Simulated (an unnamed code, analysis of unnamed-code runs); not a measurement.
# Br_S under the (111) surface of K2S: energy against depth, part 2 of 3

How does the energy of Br_S change with depth under the (111) face of K2S? Model: a cell of 36 host atoms with 1 S taken out and 1 Br put in, a symmetric slab with vacuum.

unnamed code; plane-wave PAW DFT, PBE; a slab with vacuum, neutral defects.

So far. Step 2 (The clean slab): On a dense mesh the slab's energy differs by under 1 meV an atom, so the sampling is kept; the layers are compared at one sampling, where most of this error should cancel, which was not tested. Step 3 (Does the supercell reconstruct?): Atoms end at most 0.01 Å from the small cell's positions, so the small cell's structure is at least a local minimum.

**4. The defect, layer by layer**

Level of this step: plane-wave PAW DFT, PBE, periodic cell with vacuum; relaxation of a neutral defect in a slab (unnamed code).

Each layer's defect is relaxed from random displacements. Layer 1 is shown in full.

File layer1_M1.relax/input.yaml:

```yaml
crystal:
  lattice:
    - [10.484808, 0.0, 0.0]
    - [5.242404, 9.08011, 0.0]
    - [0.0, 0.0, 24.0]
  atoms:
    - { symbol: K, position: [0.16730237, 0.16584479, 0.36512091] }
    - { symbol: K, position: [0.0007445, -0.00066509, 0.54549105] }
    - { symbol: K, position: [0.33367487, 0.33280799, 0.72498266] }
    - { symbol: K, position: [0.33405365, 0.33279192, 0.45433471] }
    - { symbol: K, position: [0.16739421, 0.16589998, 0.63478001] }
    - { symbol: K, position: [0.0002106, -0.00046533, 0.27474289] }
    - { symbol: S, position: [0.00060229, -0.00053176, 0.68133489] }
    - { symbol: S, position: [0.33391751, 0.33274211, 0.31884891] }
    - { symbol: S, position: [0.16721408, 0.16633727, 0.49997818] }
    - { symbol: K, position: [0.16716191, 0.6662595, 0.36495624] }
    - { symbol: K, position: [0.00062939, 0.49964559, 0.54539654] }
    - { symbol: K, position: [0.33412129, 0.83260712, 0.72523668] }
    - { symbol: K, position: [0.33397653, 0.83282409, 0.45434965] }
    - { symbol: K, position: [0.1673152, 0.66614993, 0.63478461] }
    - { symbol: K, position: [0.00069638, 0.49915238, 0.27482077] }
    - { symbol: S, position: [0.00048779, 0.49948376, 0.68090813] }
    - { symbol: S, position: [0.33379101, 0.83286622, 0.31867585] }
    - { symbol: S, position: [0.16717014, 0.6663659, 0.49990694] }
    - { symbol: K, position: [0.66729654, 0.16614071, 0.36503409] }
    - { symbol: K, position: [0.50073046, -0.00044795, 0.54557061] }
    - { symbol: K, position: [0.83381111, 0.33306977, 0.72513831] }
    - { symbol: K, position: [0.83408809, 0.33275507, 0.45446913] }
    - { symbol: K, position: [0.66759617, 0.16573886, 0.63500354] }
    - { symbol: K, position: [0.50041536, -0.0006263, 0.27477624] }
    - { symbol: S, position: [0.50064166, -0.00060205, 0.68110892] }
    - { symbol: S, position: [0.83403385, 0.33267413, 0.31876788] }
    - { symbol: S, position: [0.66738424, 0.16626272, 0.49999425] }
    - { symbol: K, position: [0.66738007, 0.66596587, 0.36509217] }
    - { symbol: K, position: [0.50055195, 0.49941375, 0.54549551] }
    - { symbol: K, position: [0.83415304, 0.83237202, 0.72519786] }
    - { symbol: K, position: [0.83382668, 0.83294779, 0.4543328] }
    - { symbol: K, position: [0.66730377, 0.66601978, 0.63466062] }
    - { symbol: K, position: [0.50058302, 0.49959841, 0.27489168] }
    - { symbol: Br, position: [0.50052464, 0.49948366, 0.68112969] }
    - { symbol: S, position: [0.83377948, 0.83280017, 0.3187805] }
    - { symbol: S, position: [0.66703628, 0.66635774, 0.4998405] }
basis:
  ecutwfc: 420
  xc_grid: 2
hamiltonian:
  xc: pbe
kpoints:
  mp_grid: { grid: [2, 2, 1] }
magnetization:
  spin_polarized: true
  initial_magnetization: 1
  spin_locking: { lock_magnetization: hard }
scf:
  occupations: { method: fermi_dirac, width: 0.01 }
  max_iter: 80
output:
  forces: true
relax:
  f_tol: 0.03
  max_steps: 90
  random_displacement: { amplitude: 0.05, seed: 2802 }
```

The run is started by

```console
dft run input.yaml --threads 8 --pin off --max-ram 18841MiB --backend cpu --events-out ev --progress --plain --runs-dir out
```

Numbers of over 12 decimals in the logs are rounded to 6 here.

The log of the run:

```text
[...]
Crystal: 36 atoms, lattice volume = 2284.877 Å³
Basis set: ecut = 420 eV, 44739 PW (Γ), exchange–correlation on 144×144×324 points (8 copies of the dense FFT grid, shifted against one another)
Bands: 181, of which v1, the nominal top of the filled ones, is band 145 counted from 1 (144 counted from 0)
Symmetry: 1 space group operations
k-points: 4
[...]
Starting moments: Σ|m| = 1 μB on 36 of 36 sites
[...]
SCF iter   1: F=—  HF=-49670.163415 eV  |F-HF|=—  |Δ(HF+E_count)|=         —  Δρ=1.40e-2 (↑1.38e-2 ↓1.40e-2)  dr2=6.48e1  dr2_m=8.76e-3  M=1.000 μB ∫|m|=1.001 μB  β_m=0.30  ethr=3.10e-3  ⟨swp⟩=8.5  Hψ=6270  notcnv=0  defer=144
[...]
spin=Collinear: LDOS preconditioning applied to the charge; magnetization (m = ρ↑ − ρ↓) channel mixes plain (no charge-response kernel on spin).
SCF iter   2: F=—  HF=-49660.589534 eV  |F-HF|=—  |Δ(HF+E_count)|=    9.57e0  Δρ=1.08e-2 (↑1.05e-2 ↓1.08e-2)  dr2=4.08e1  dr2_m=4.45e-3  M=1.000 μB ∫|m|=1.001 μB  β_m=0.65  ethr=3.10e-3  ⟨swp⟩=2.0  Hψ=1906  notcnv=0  defer=230
[...]
SCF iter  14: F=-49648.807746 eV  HF=-49648.807724 eV  |F-HF|=2.22e-5  |Δ(HF+E_count)|=   3.63e-5  Δρ=2.13e-6 (↑2.13e-6 ↓2.08e-6)  dr2=2.92e-6  dr2_m=3.74e-9  M=1.000 μB ∫|m|=1.010 μB  ethr=2.08e-9  ⟨swp⟩=1.8  Hψ=3619  notcnv=0
SCF 1 converged in 14 iterations: F = -49648.807746 eV  dr2 = 2.92e-6
[...]
relax step   1: F+E_penalty+E_count = -49648.80774647 eV  Δ(F+E_penalty+E_count) = +0.000e0 eV  max|allowed force component| = 4.330e-1 eV/Å  Δτ_max = 0.0000 Å  (14 SCF iters, dr2 threshold 2.25e-5 eV, accepted)
[...]
relax step   2: F+E_penalty+E_count = -49649.24571694 eV  Δ(F+E_penalty+E_count) = -4.380e-1 eV  max|allowed force component| = 1.750e-1 eV/Å  Δτ_max = 0.1974 Å  (10 SCF iters, dr2 threshold 1.17e-5 eV, accepted)
[...]
relax step   4: F+E_penalty+E_count = -49649.35569721 eV  Δ(F+E_penalty+E_count) = -1.176e-2 eV  max|allowed force component| = 6.628e-2 eV/Å  Δτ_max = 0.0781 Å  (24 SCF iters, accepted)
[...]
relax step   6: F+E_penalty+E_count = -49649.41995366 eV  Δ(F+E_penalty+E_count) = -2.540e-2 eV  max|allowed force component| = 8.576e-2 eV/Å  Δτ_max = 0.1112 Å  (7 SCF iters, dr2 threshold 1.32e-5 eV, accepted)
[...]
relax step   8: F+E_penalty+E_count = -49649.36863822 eV  Δ(F+E_penalty+E_count) = +5.482e-2 eV  max|allowed force component| = 1.526e-1 eV/Å  Δτ_max = 0.1990 Å  (15 SCF iters, rejected (line search))
[...]
relax step  10: F+E_penalty+E_count = -49649.42538557 eV  Δ(F+E_penalty+E_count) = -8.764e-4 eV  max|allowed force component| = 7.407e-3 eV/Å  Δτ_max = 0.0387 Å  (8 SCF iters, accepted)
SCF converged after 8 iterations
Stability checked in part: among states of this total moment the steps that led to this state did not find it unstable. No probe was made; neither looks for a lower state of another moment (fixed_total_moment; see scf.lower_state_search)
Magnetization: 1.0000 μB (145.0000 up, 144.0000 down)
Absolute magnetization: 1.0092 μB (∫|ρ↑−ρ↓|, with the PAW one-centre terms)
[...]
Per-site moments (μB) at R_I (Å): [(0.000320429, 1.325481), (0.00118696, 1.326498), (0.018047, 1.320789), [... 33 left out ...]
Free energy (F): -49649.425386 eV
[...]
Internal energy: -49649.423897 eV  (E = F + TS)
E sigma→0 (E₀):  -49649.424641 eV
Entropy (-TS):   -0.001489 eV (-0.041 meV/atom)
Fermi energy:    1.845889 (↑ 1.981509, ↓ 0.752401) eV
[...]
--- Forces (eV/Å), atoms counted from 1 ---
  atom   1  K      0.00031702    -0.00028888     0.00009340
  atom   2  K     -0.00137553    -0.00072158     0.00170412
  atom   3  K     -0.00167984    -0.00041222    -0.00124249
  atom   4  K      0.00055535     0.00042175     0.00139557
  atom   5  K      0.00017092    -0.00034437     0.00434371
  atom   6  K      0.00007397    -0.00043796    -0.00254490
  atom   7  S      0.00254343     0.00232720     0.00145679
  atom   8  S     -0.00097092    -0.00058383     0.00277988
  atom   9  S     -0.00127265     0.00047091    -0.00592255
  atom  10  K      0.00109086    -0.00049126    -0.00086071
  atom  11  K      0.00035911     0.00147535     0.00215050
  atom  12  K      0.00155571     0.00158434    -0.00170246
  atom  13  K      0.00008361    -0.00060698     0.00131307
  atom  14  K     -0.00161615     0.00072413    -0.00183949
[...]
atom  32  K      0.00145104     0.00065718    -0.00174073
  atom  33  K     -0.00015692     0.00011346    -0.00057982
  atom  34  Br    -0.00043706     0.00032078     0.00081970
  atom  35  S      0.00029899    -0.00025560     0.00740945
  atom  36  S      0.00298263     0.00064696    -0.00530659
  max |Σ_I F_I| component: 7.93e-5 eV/Å
--- Relaxed structure (10 steps of the walk, 9 accepted, 0 SCFs on fresh bases) ---
  F+E_penalty+E_count = -49649.42538557 eV   max|allowed force component| = 7.407e-3 eV/Å
  atoms:
    - { symbol: K, position: [0.167391, 0.165609, 0.361717] }
    - { symbol: K, position: [0.001329, -0.000572, 0.543489] }
    - { symbol: K, position: [0.307572, 0.305611, 0.741945] }
    - { symbol: K, position: [0.333058, 0.331186, 0.451794] }
    - { symbol: K, position: [0.167425, 0.165600, 0.629703] }
    - { symbol: K, position: [0.000355, -0.001434, 0.271955] }
    - { symbol: S, position: [0.000509, -0.001403, 0.678690] }
    - { symbol: S, position: [0.334358, 0.332506, 0.317319] }
    - { symbol: S, position: [0.167450, 0.165573, 0.496872] }
    - { symbol: K, position: [0.167929, 0.665334, 0.363292] }
    - { symbol: K, position: [0.001272, 0.497853, 0.543478] }
    - { symbol: K, position: [0.307353, 0.885460, 0.741983] }
    - { symbol: K, position: [0.333044, 0.834343, 0.451787] }
    - { symbol: K, position: [0.156895, 0.670831, 0.635535] }
    - { symbol: K, position: [0.000469, 0.499650, 0.271949] }
    - { symbol: S, position: [0.000479, 0.499486, 0.678694] }
    - { symbol: S, position: [0.334355, 0.831741, 0.317305] }
    - { symbol: S, position: [0.169449, 0.664553, 0.499884] }
    - { symbol: K, position: [0.667182, 0.166109, 0.363278] }
    - { symbol: K, position: [0.499646, -0.000532, 0.543485] }
[...]
- { symbol: S, position: [0.501302, -0.001364, 0.678689] }
    - { symbol: S, position: [0.833565, 0.332532, 0.317284] }
    - { symbol: S, position: [0.666413, 0.167564, 0.499878] }
[...]
- { symbol: K, position: [0.500803, 0.498909, 0.539520] }
    - { symbol: K, position: [0.834080, 0.832283, 0.731857] }
    - { symbol: K, position: [0.834083, 0.832271, 0.453360] }
    - { symbol: K, position: [0.672701, 0.670937, 0.635527] }
    - { symbol: K, position: [0.500761, 0.498926, 0.271357] }
    - { symbol: Br, position: [0.500898, 0.498809, 0.686805] }
    - { symbol: S, position: [0.834088, 0.832264, 0.318538] }
    - { symbol: S, position: [0.666407, 0.664632, 0.499874] }
```

It took 6.9 min on 8 threads of Arm Neoverse V1, shared host; peak memory 11 GiB; 53 min of CPU time.

The steps of the relaxation:

```csv
step,energy less that of the first step (eV),largest force component (eV/Å)
1,0.0000,0.4330
2,-0.4380,0.1751
3,-0.5362,0.0608
4,-0.5480,0.0663
5,-0.5868,0.1147
6,-0.6122,0.0858
7,-0.6157,0.0363
8,-0.5609,0.1526
9,-0.6168,0.0283
10,-0.6176,0.0074
```

Relaxation step 8 was tried and not accepted.

The atoms that moved most (Å, from the sites as typed, ahead of the random displacement, the mean shift of all atoms taken out):

| atom | dx | dy | dz | length |
| --- | --- | --- | --- | --- |
| K3 | -0.415 | -0.242 | 0.405 | 0.628 |
| K12 | -0.002 | 0.485 | 0.400 | 0.628 |
| K21 | 0.417 | -0.243 | 0.399 | 0.626 |
| K30 | 0.000 | 0.004 | 0.158 | 0.158 |
| K29 | 0.001 | 0.000 | -0.146 | 0.146 |
| Br34 | 0.001 | -0.001 | 0.134 | 0.134 |
| K5 | 0.000 | 0.002 | -0.124 | 0.124 |
| K32 | 0.083 | 0.049 | 0.019 | 0.099 |

The relaxed structure:

```xyz
36
Lattice="10.4848 0.0000 0.0000 5.2424 9.0801 0.0000 0.0000 0.0000 24.0000" Properties=species:S:1:pos:R:3
K     2.6232    1.5037    8.6812
K     0.0109   -0.0052   13.0437
K     4.8270    2.7750   17.8067
K     5.2283    3.0072   10.8431
K     2.6236    1.5037   15.1129
K    -0.0038   -0.0130    6.5269
S    -0.0020   -0.0127   16.2886
S     5.2488    3.0192    7.6156
S     2.6237    1.5034   11.9249
K     5.2487    6.0413    8.7190
K     2.6233    4.5206   13.0435
K     7.8645    8.0401   17.8076
K     7.8659    7.5759   10.8429
K     5.1618    6.0912   15.2528
K     2.6243    4.5369    6.5268
S     2.6235    4.5354   16.2887
S     7.8660    7.5523    7.6153
S     5.2605    6.0342   11.9972
K     7.8661    1.5083    8.7187
K     5.2359   -0.0048   13.0436
K    10.9043    2.7764   17.8049
K    10.5035    3.0074   10.8429
K     7.8658    1.4066   15.2523
K     5.2503   -0.0135    6.5272
S     5.2489   -0.0124   16.2885
S    10.4830    3.0194    7.6148
S     7.8656    1.5215   11.9971
K    10.4833    6.0414    8.7187
K     7.8663    4.5301   12.9485
K    13.1083    7.5572   17.5646
K    13.1083    7.5571   10.8806
K    10.5705    6.0922   15.2527
K     7.8660    4.5303    6.5126
Br    7.8668    4.5292   16.4833
S    13.1083    7.5571    7.6449
S    10.4714    6.0349   11.9970
```

Neighbours of Br34 at the end:

```csv
atom,distance (Å)
K23,3.357
K32,3.357
K14,3.357
K29,3.535
K21,3.748
K3,3.751
K12,3.752
S7,5.245
S16,5.245
S25,5.246
```

All relaxations:

| layer | depth (Å) | moment (μB) | outcome | structures computed | largest displacement from the input (Å) | time |
| --- | --- | --- | --- | --- | --- | --- |
| 1 | 1.06 | 1 | converged | 10 | 0.63 | 6.9 min |
| 2 | 5.41 | 1 | converged | 4 | 0.28 | 2.6 min |

The relaxation ends 17 meV an atom lower than the displaced start, with a largest force component of 0.0074 eV/Å.

(Part 2 of 3 ends here.)

[Logs are printed without paths, hosts, clocks, repeated set-up lines and the standing remarks that a program may print on its own settings, such as how far it seeks lower states.]

[Hosts, paths, dates, database ids (printed as entryN), source tags and the programs' standing remarks are cut or masked in the printed files.]

[Maps of the electrostatic potential energy from the unnamed code leave out the sawtooth potential of an applied field or a dipole correction, so their vacuum need not be flat.]
